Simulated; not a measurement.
# The substitutional impurity F_O in Al2O3 (R-3c) at charge +1, part 2 of 2

How does the lattice of Al2O3 (R-3c) respond to F_O at charge +1, and which states lie at the filling edge? The model is a cell of 80 host atoms with 1 O taken out and 1 F put in.

Plane-wave PAW DFT, PBEsol; relaxation and single points of a defect supercell at fixed charge in a uniform background.

So far: The starting structure; Relaxation, PBEsol.

## 3. Single point

Level of this step: plane-wave PAW DFT, PBEsol; single point of a charged defect supercell on the structure relaxed with PBEsol.

This run also reports how far each state near the gap is spread.

Contents of qp1.point/input.yaml:

```yaml
crystal:
  checkpoint: "../qp1.relax.run"
  host: checkpoint
total_charge: 1
basis:
  ecutwfc: 420
  xc_grid: 2
hamiltonian:
  xc: pbesol
kpoints:
  mp_grid: { grid: [1, 1, 1], shift: [0.25, 0.25, 0.25] }
scf:
  occupations: { method: fixed }
  max_iter: 60
output:
  forces: true
  eigenvalues: true
  charged_corrections:
    epsilon: [3.3, 3.3, 3.26]
    static_epsilon: [9.72, 9.72, 11.81]
    defect_position: [0.625, 0.278073, 0.471927]
  eigenstates: { localisation: true }
  populations: true
  band_densities: [{ bands: [v1, v1] }, { bands: [c1, c1] }]
  write_density: true
  write_potential: true
  volumetric_format: npy
checkpoint:
  read: "../qp1.relax.run"
  write: "../qp1.point.run"
  compress: false
  write_wavefunctions: false
  write_every: 100000
```

On the command line:

```bash
$ dft run input.yaml --threads 2 --pin off --max-ram 3768MiB --backend cpu --events-out ev --progress --plain --runs-dir out
```

Numbers of over 12 decimals in the logs are rounded to 6 here.

Output:

```text
[...]
Warning: at least one further symmetry operation maps every atom of the structure, as the run holds it, onto an atom to within 2.79e-5 (fractional), and is not used: no operation is sought that the atoms, as the run holds them, miss by more than 2.00e-5, [...]
crystal.checkpoint: the structure is that of <dir>, a `relax` run, at its step 5: its result, under pbesol at a charge of 1 e; 80 atoms read, 0 with a starting moment; crystal.structure_sha256 for this input is
[...]
Crystal: 80 atoms, lattice volume = 684.980 Å³
Basis set: ecut = 420 eV, 13367 PW (Γ), exchange–correlation on 144×144×144 points (8 copies of the dense FFT grid, shifted against one another)
Bands: 272, of which v1, the nominal top of the filled ones, is band 192 counted from 1 (191 counted from 0)
Symmetry: 1 space group operations
[...]
k-points: 1
[...]
SCF iter   1: F=—  HF=-44079.815966 eV  |F-HF|=—  |Δ(HF+E_count)|=         —  Δρ=1.51e-6  dr2=1.11e-8  ethr=9.11e-12  ⟨swp⟩=3.0  Hψ=638  notcnv=0
[...]
SCF iter   2: F=-44079.815966 eV  HF=-44079.815966 eV  |F-HF|=2.04e-10  |Δ(HF+E_count)|=   1.90e-9  Δρ=4.92e-7  dr2=1.69e-9  ethr=2.89e-12  ⟨swp⟩=7.0  Hψ=1213  notcnv=0
SCF 1 converged in 2 iterations: F = -44079.815966 eV  dr2 = 1.69e-9
[...]
SCF converged after 2 iterations
Free energy (F): -44079.815966 eV
[...]
Internal energy: -44079.815966 eV  (E = F + TS)
E sigma→0 (E₀):  -44079.815966 eV
Fermi energy:    7.489831 eV
[...]
--- Forces (eV/Å), atoms counted from 1 ---
  atom   1  Al    -0.00034225    -0.00005023     0.00009700
  atom   2  Al     0.00212449    -0.00012993     0.00186988
  [... 13 atoms left out ...]
  atom  16  O     -0.00066485    -0.00053658     0.00014196
  [... 1 atom left out ...]
  atom  18  O     -0.00008243     0.00014986    -0.00084611
  [... 22 atoms left out ...]
  atom  41  Al    -0.00150393    -0.00247835    -0.00196472
  [... 7 atoms left out ...]
  atom  49  F     -0.00094245     0.00066178     0.00044671
  [... 3 atoms left out ...]
  atom  53  Al    -0.00049218    -0.00088495     0.00093967
  atom  54  Al     0.00101307    -0.00039407    -0.00027647
  [... 2 atoms left out ...]
  atom  57  O     -0.00031909     0.00123094    -0.00044175
  atom  58  O      0.00003740     0.00035887     0.00048975
  [... 21 atoms left out ...]
  atom  80  O      0.00083521     0.00044971    -0.00008615
  max |Σ_I F_I| component: 1.01e-5 eV/Å
[...]
F Makov-Payne    = n/a  (the rows are of the electrons' constant alone; dft place-levels tells what screens the charge)
[...]
--- Band table (eV) ---
[...]
--- Löwdin populations: 80 sites ---
  site symbol       q [e]
     0     Al      1.7215
     1     Al      1.7058
  [... 13 atoms left out ...]
    15      O      6.7700
  [... 1 atom left out ...]
    17      O      6.7699
  [... 22 atoms left out ...]
    40     Al      1.7058
  [... 7 atoms left out ...]
    48      F      7.3768
  [... 3 atoms left out ...]
    52     Al      1.7021
    53     Al      1.7022
  [... 2 atoms left out ...]
    56      O      6.7760
    57      O      6.7699
  [... 21 atoms left out ...]
    79      O      6.7700
  spilling = 0.007958 (of n_electrons = 384.000000)
--- Band densities, each state counted as filled ---
  window                                       electrons  max residual (eV)  cut levels
  bands: [v1, v1]                               2.000000             1.5e-9           0
  bands: [c1, c1]                               2.000000             5.2e-5           0
```

Wall time 16 s (2 threads of Arm Neoverse V2, shared host); peak memory 1.2 GiB; 32 s of CPU time.

From eigenstates.tsv, first k-point; energies on the run's zero. The participation number counts the atoms that a state is spread over, of 80; bands count from 0.

```csv
spin,band,energy (eV),occupation,participation,largest share on,share
both,186,7.276,2.00,33.7,O38,0.07
both,187,7.286,2.00,37.9,O27,0.06
both,188,7.320,2.00,42.3,O19,0.04
both,189,7.337,2.00,33.7,O67,0.06
both,190,7.484,2.00,46.6,O10,0.04
both,191,7.490,2.00,46.2,O59,0.03
both,192,13.739,0.00,74.3,F49,0.03
both,193,15.204,0.00,67.0,F49,0.05
both,194,15.977,0.00,33.5,F49,0.11
both,195,16.427,0.00,67.8,Al53,0.03
both,196,16.513,0.00,72.5,Al53,0.03
```

Under PBEsol at one point at (¼, ¼, ¼), the highest filled state is spread over 46 of 80 atoms, and the lowest empty one, 6.25 eV above it, is spread over 74 of 80 atoms.

Valence electrons by atom (Löwdin), nearest atoms first, with the excess over far atoms of the same element, which can also hold differences between inequivalent host sites (the log counts sites from 0):

```csv
atom,distance from the centre (Å),electrons,excess
F49,0.11,7.377,-
Al41,1.99,1.706,-0.019
Al2,2.01,1.706,-0.019
Al54,2.09,1.702,-0.023
Al53,2.10,1.702,-0.023
O80,2.48,6.770,-0.005
O16,2.48,6.770,-0.005
O58,2.59,6.770,-0.005
```

Smooth density of the highest filled band in the bc plane at fractional x = 0.625, through the centre, with atoms of Al and F and O within 0.45 Å of it.

Ten steps, logarithmic in the rise over the least value, from '_' (0.00 × 1e-2 Å⁻³) to '@' (9.54 × 1e-2 Å⁻³), each cell a mean:
```
::::..__..--##%%%%%%++::__::--::..______::++****==..____::
----::..____::::##@@##==....----::::..______--####==..__..
..::::::..______--****==..__..::::::::..____..--++--..____
__........________..--::..____......::..________......____
____________________________________....__________________
______________..::::..______________________::::..________
______________..::::::..____________________..----..______
________________..::::..________....__________..::::..____
__________________..::::..______________....____..::..____
____________________......____________--====::____....____
____________________________________..==**##**--__________
____________::==::____________________--##@@@@++__________
::..________..--==::________....________--**%%%%++::____..
::::::....______::==::______........______..**@@%%++::__..
..::::::::________::..________........______--**##++--____
____........______________________....________..----::____
____________________________________________....__________
________________....______________________..::--::..______
________________......______________________::----::..____
____..____________......______________________..::::..____
____________________......____________________..::::::..__
________::----::______________________..::::____..::::..__
______..--**##**::____________________--++++==____________
..______--**@@@@**::..____......______::++%%##::__________
```
Columns run along b (10.3 Å), rows up along c (10.3 Å). Atoms in or near the plane, at fractional coordinates: Al at (0.07, 0.08), Al at (0.18, 0.18), F at (0.29, 0.46), Al at (0.06, 0.58), Al at (0.17, 0.69), O at (0.28, 0.97), Al at (0.57, 0.07), Al at (0.68, 0.18), O at (0.78, 0.47), Al at (0.57, 0.57), Al at (0.67, 0.68), O at (0.78, 0.97).

Smooth density of the lowest empty band in the bc plane at fractional x = 0.625, through the centre, with atoms of Al and F and O within 0.45 Å of it.

Ten steps, logarithmic in the rise over the least value, from '0' (0.000 Å⁻³) to '9' (0.083 Å⁻³), each cell a mean:
```
00122136762122101222158850121
00012214662011000012125751121
10001221120022100002211220122
21012332211222210012222112233
22223332222232222222322222333
12233332111222222223321012222
11233332000122212222221000122
22345543201012222222222000022
33455665420012222333222200123
33566555543122222332112222233
33566423344333322331012122333
22456437733333222231256512233
00245438983232101232157740221
01114434774133100023125640121
10101343231233200012211110122
21001233333344320012322111222
22222333333444322223332122222
22222332112333222223332011222
11222222000122222232221000122
22233222100012222333222000012
22233333320012233333332200022
22232222232223323333222221123
32222012112233322332011112233
22222035521222322231156511222
```
Columns run along b (10.3 Å), rows up along c (10.3 Å). Atoms in or near the plane, at fractional coordinates: Al at (0.07, 0.08), Al at (0.18, 0.18), F at (0.29, 0.46), Al at (0.06, 0.58), Al at (0.17, 0.69), O at (0.28, 0.97), Al at (0.57, 0.07), Al at (0.68, 0.18), O at (0.78, 0.47), Al at (0.57, 0.57), Al at (0.67, 0.68), O at (0.78, 0.97).

Electrostatic potential energy in the bc plane at fractional x = 0.625, through the centre, with atoms of Al and F and O within 0.45 Å of it. With pseudopotentials it is smooth inside the atoms' cores, unlike the true potential.

Ten even steps from '_' (-27 eV) to '@' (13 eV), each cell a mean:
```
%%##****##%%==______##@@@@@@@@%%**++**####::____--@@@@@@@@
@@%%%%%%%%@@@@++..__++@@@@@@@@%%%%%%%%%%@@##--__..%%@@@@@@
@@@@%%@@@@@@@@@@%%**%%@@@@@@@@@@%%%%@@@@@@@@@@####@@@@@@@@
@@@@%%%%%%@@@@@@@@@@@@@@@@@@@@@@@@@@@@@@@@@@@@@@@@@@@@@@@@
@@@@%%****##%%@@@@@@@@@@@@@@@@@@%%######%%@@@@@@@@@@@@@@@@
@@@@##++====**%%@@@@@@@@@@@@@@@@%%**++==++##@@@@@@@@@@@@@@
@@@@%%**++++++++%%%%@@@@@@@@@@@@%%**++++++++##%%%%@@@@@@@@
%%%%%%##++++++==**%%%%@@@@%%%%%%%%%%**++++++++##%%%%@@%%##
++**##%%##++++++**%%%%@@%%##++++**####**++==++##%%@@%%##++
++++++##%%%%######%%@@@@%%**==++++++##%%##**##%%@@@@@@##==
==++++++##%%%%##%%@@@@@@@@%%++++**++++%%##++**%%@@@@@@%%**
**======**%%==__..**@@@@@@@@##++++==++##++____--%%@@@@@@%%
%%##****##%%**______**@@@@@@@@%%**++**####::____--@@@@@@@@
@@####%%%%@@@@++____::%%@@@@@@%%%%%%%%%%@@##--__::%%@@@@@@
@@%%%%%%@@@@@@@@##==++%%@@@@@@@@%%%%@@@@@@@@@@####@@@@@@@@
@@@@@@%%@@@@@@@@@@@@@@@@@@@@@@@@@@@@@@@@@@@@@@@@@@@@@@@@@@
@@@@%%####%%@@@@@@@@@@@@@@@@@@@@@@%%####%%@@@@@@@@@@@@@@@@
@@@@##++==++**%%@@@@@@@@@@@@@@@@%%**++==++##@@@@@@@@@@@@@@
@@@@%%++++++++++%%%%@@@@@@@@@@@@%%##++++++++##%%%%@@@@@@@@
%%%%%%##++++++==**%%%%@@@@%%%%%%%%%%**++**++++##%%%%@@%%%%
++++##%%##++++==++%%@@@@%%##++++**####**++==++##%%@@@@%%**
==++++**%%%%##**##%%@@@@%%**==++++++##%%##****##@@@@@@%%++
==++++++##%%**++##@@@@@@@@%%++++**++++%%##++**%%@@@@@@@@##
**++====**##::__..**@@@@@@@@##++++==++##++____--%%@@@@@@%%
```
Columns run along b (10.3 Å; values clipped at the 3rd and 97th percentile), rows up along c (10.3 Å). Atoms in or near the plane, at fractional coordinates: Al at (0.07, 0.08), Al at (0.18, 0.18), F at (0.29, 0.46), Al at (0.06, 0.58), Al at (0.17, 0.69), O at (0.28, 0.97), Al at (0.57, 0.07), Al at (0.68, 0.18), O at (0.78, 0.47), Al at (0.57, 0.57), Al at (0.67, 0.68), O at (0.78, 0.97).

From the caveats of place-levels on the PBEsol run of this state at one point at (¼, ¼, ¼), each cut to its opening words:

- charge +1: how wide its charge is, is not read beside other atoms or cores, and a band state would take no correction

## 4. What came out

```yaml
charge: +1
total_moment: none, the run has no spin polarisation
energy_gained_in_the_first_finished_relaxation_of_this_state_as_set_up: 5.24 eV, from the randomly displaced start
largest_displacement_from_the_ideal_sites: 0.14 Å
neighbours_of_f49: Al 1.95, Al 1.95, Al 2.18, Al 2.18, O 2.58, O 2.58, O 2.62, O 2.62 Å
correction_by_place_levels_image_charge_and_alignment_pbesol: 0.22 eV
move_of_f49_off_its_site: 0.12 Å
highest_filled_state_at_the_first_k_point: spread over 46 of 80 atoms
lowest_empty_state_at_the_first_k_point: 6.25 eV above it, spread over 74 of 80 atoms
```

At charge +1 the cell relaxes by 5.24 eV from its start (a figure that depends in part on that start) in its first finished relaxation; after the last one (PBEsol) atoms stand up to 0.14 Å from the ideal sites; at the first k-point the highest filled state is spread over 46 of 80 atoms and the lowest empty one lies 6.25 eV above it. place-levels (PBEsol) holds charge +1 at 0 μB, and puts (+1/0) at 5.95 eV above the valence top, with a gap of 6.03 eV. The energy fell by 5.238 eV from the randomly displaced start; against the sites as typed, Al41 ends farthest off, by 0.14 Å, once the mean shift is taken out. Keep in mind: one k-point off the zone centre stands for the whole zone; PBEsol makes the gap too small and tends to spread out bound carriers.

[Logs are printed without paths, hosts, clocks, repeated set-up lines and the standing remarks that a program may print on its own settings, such as how far it seeks lower states.]

[Hosts, paths, dates, database ids (printed as entryN), source tags and the programs' standing remarks are cut or masked in the printed files.]

[A defect's name tells the site on which it was built; relaxed atoms can leave that site.]

[For some hosts the program warned that the k-mesh of the response run may be too coarse for force constants and the static dielectric constant; such warnings are not shown here.]
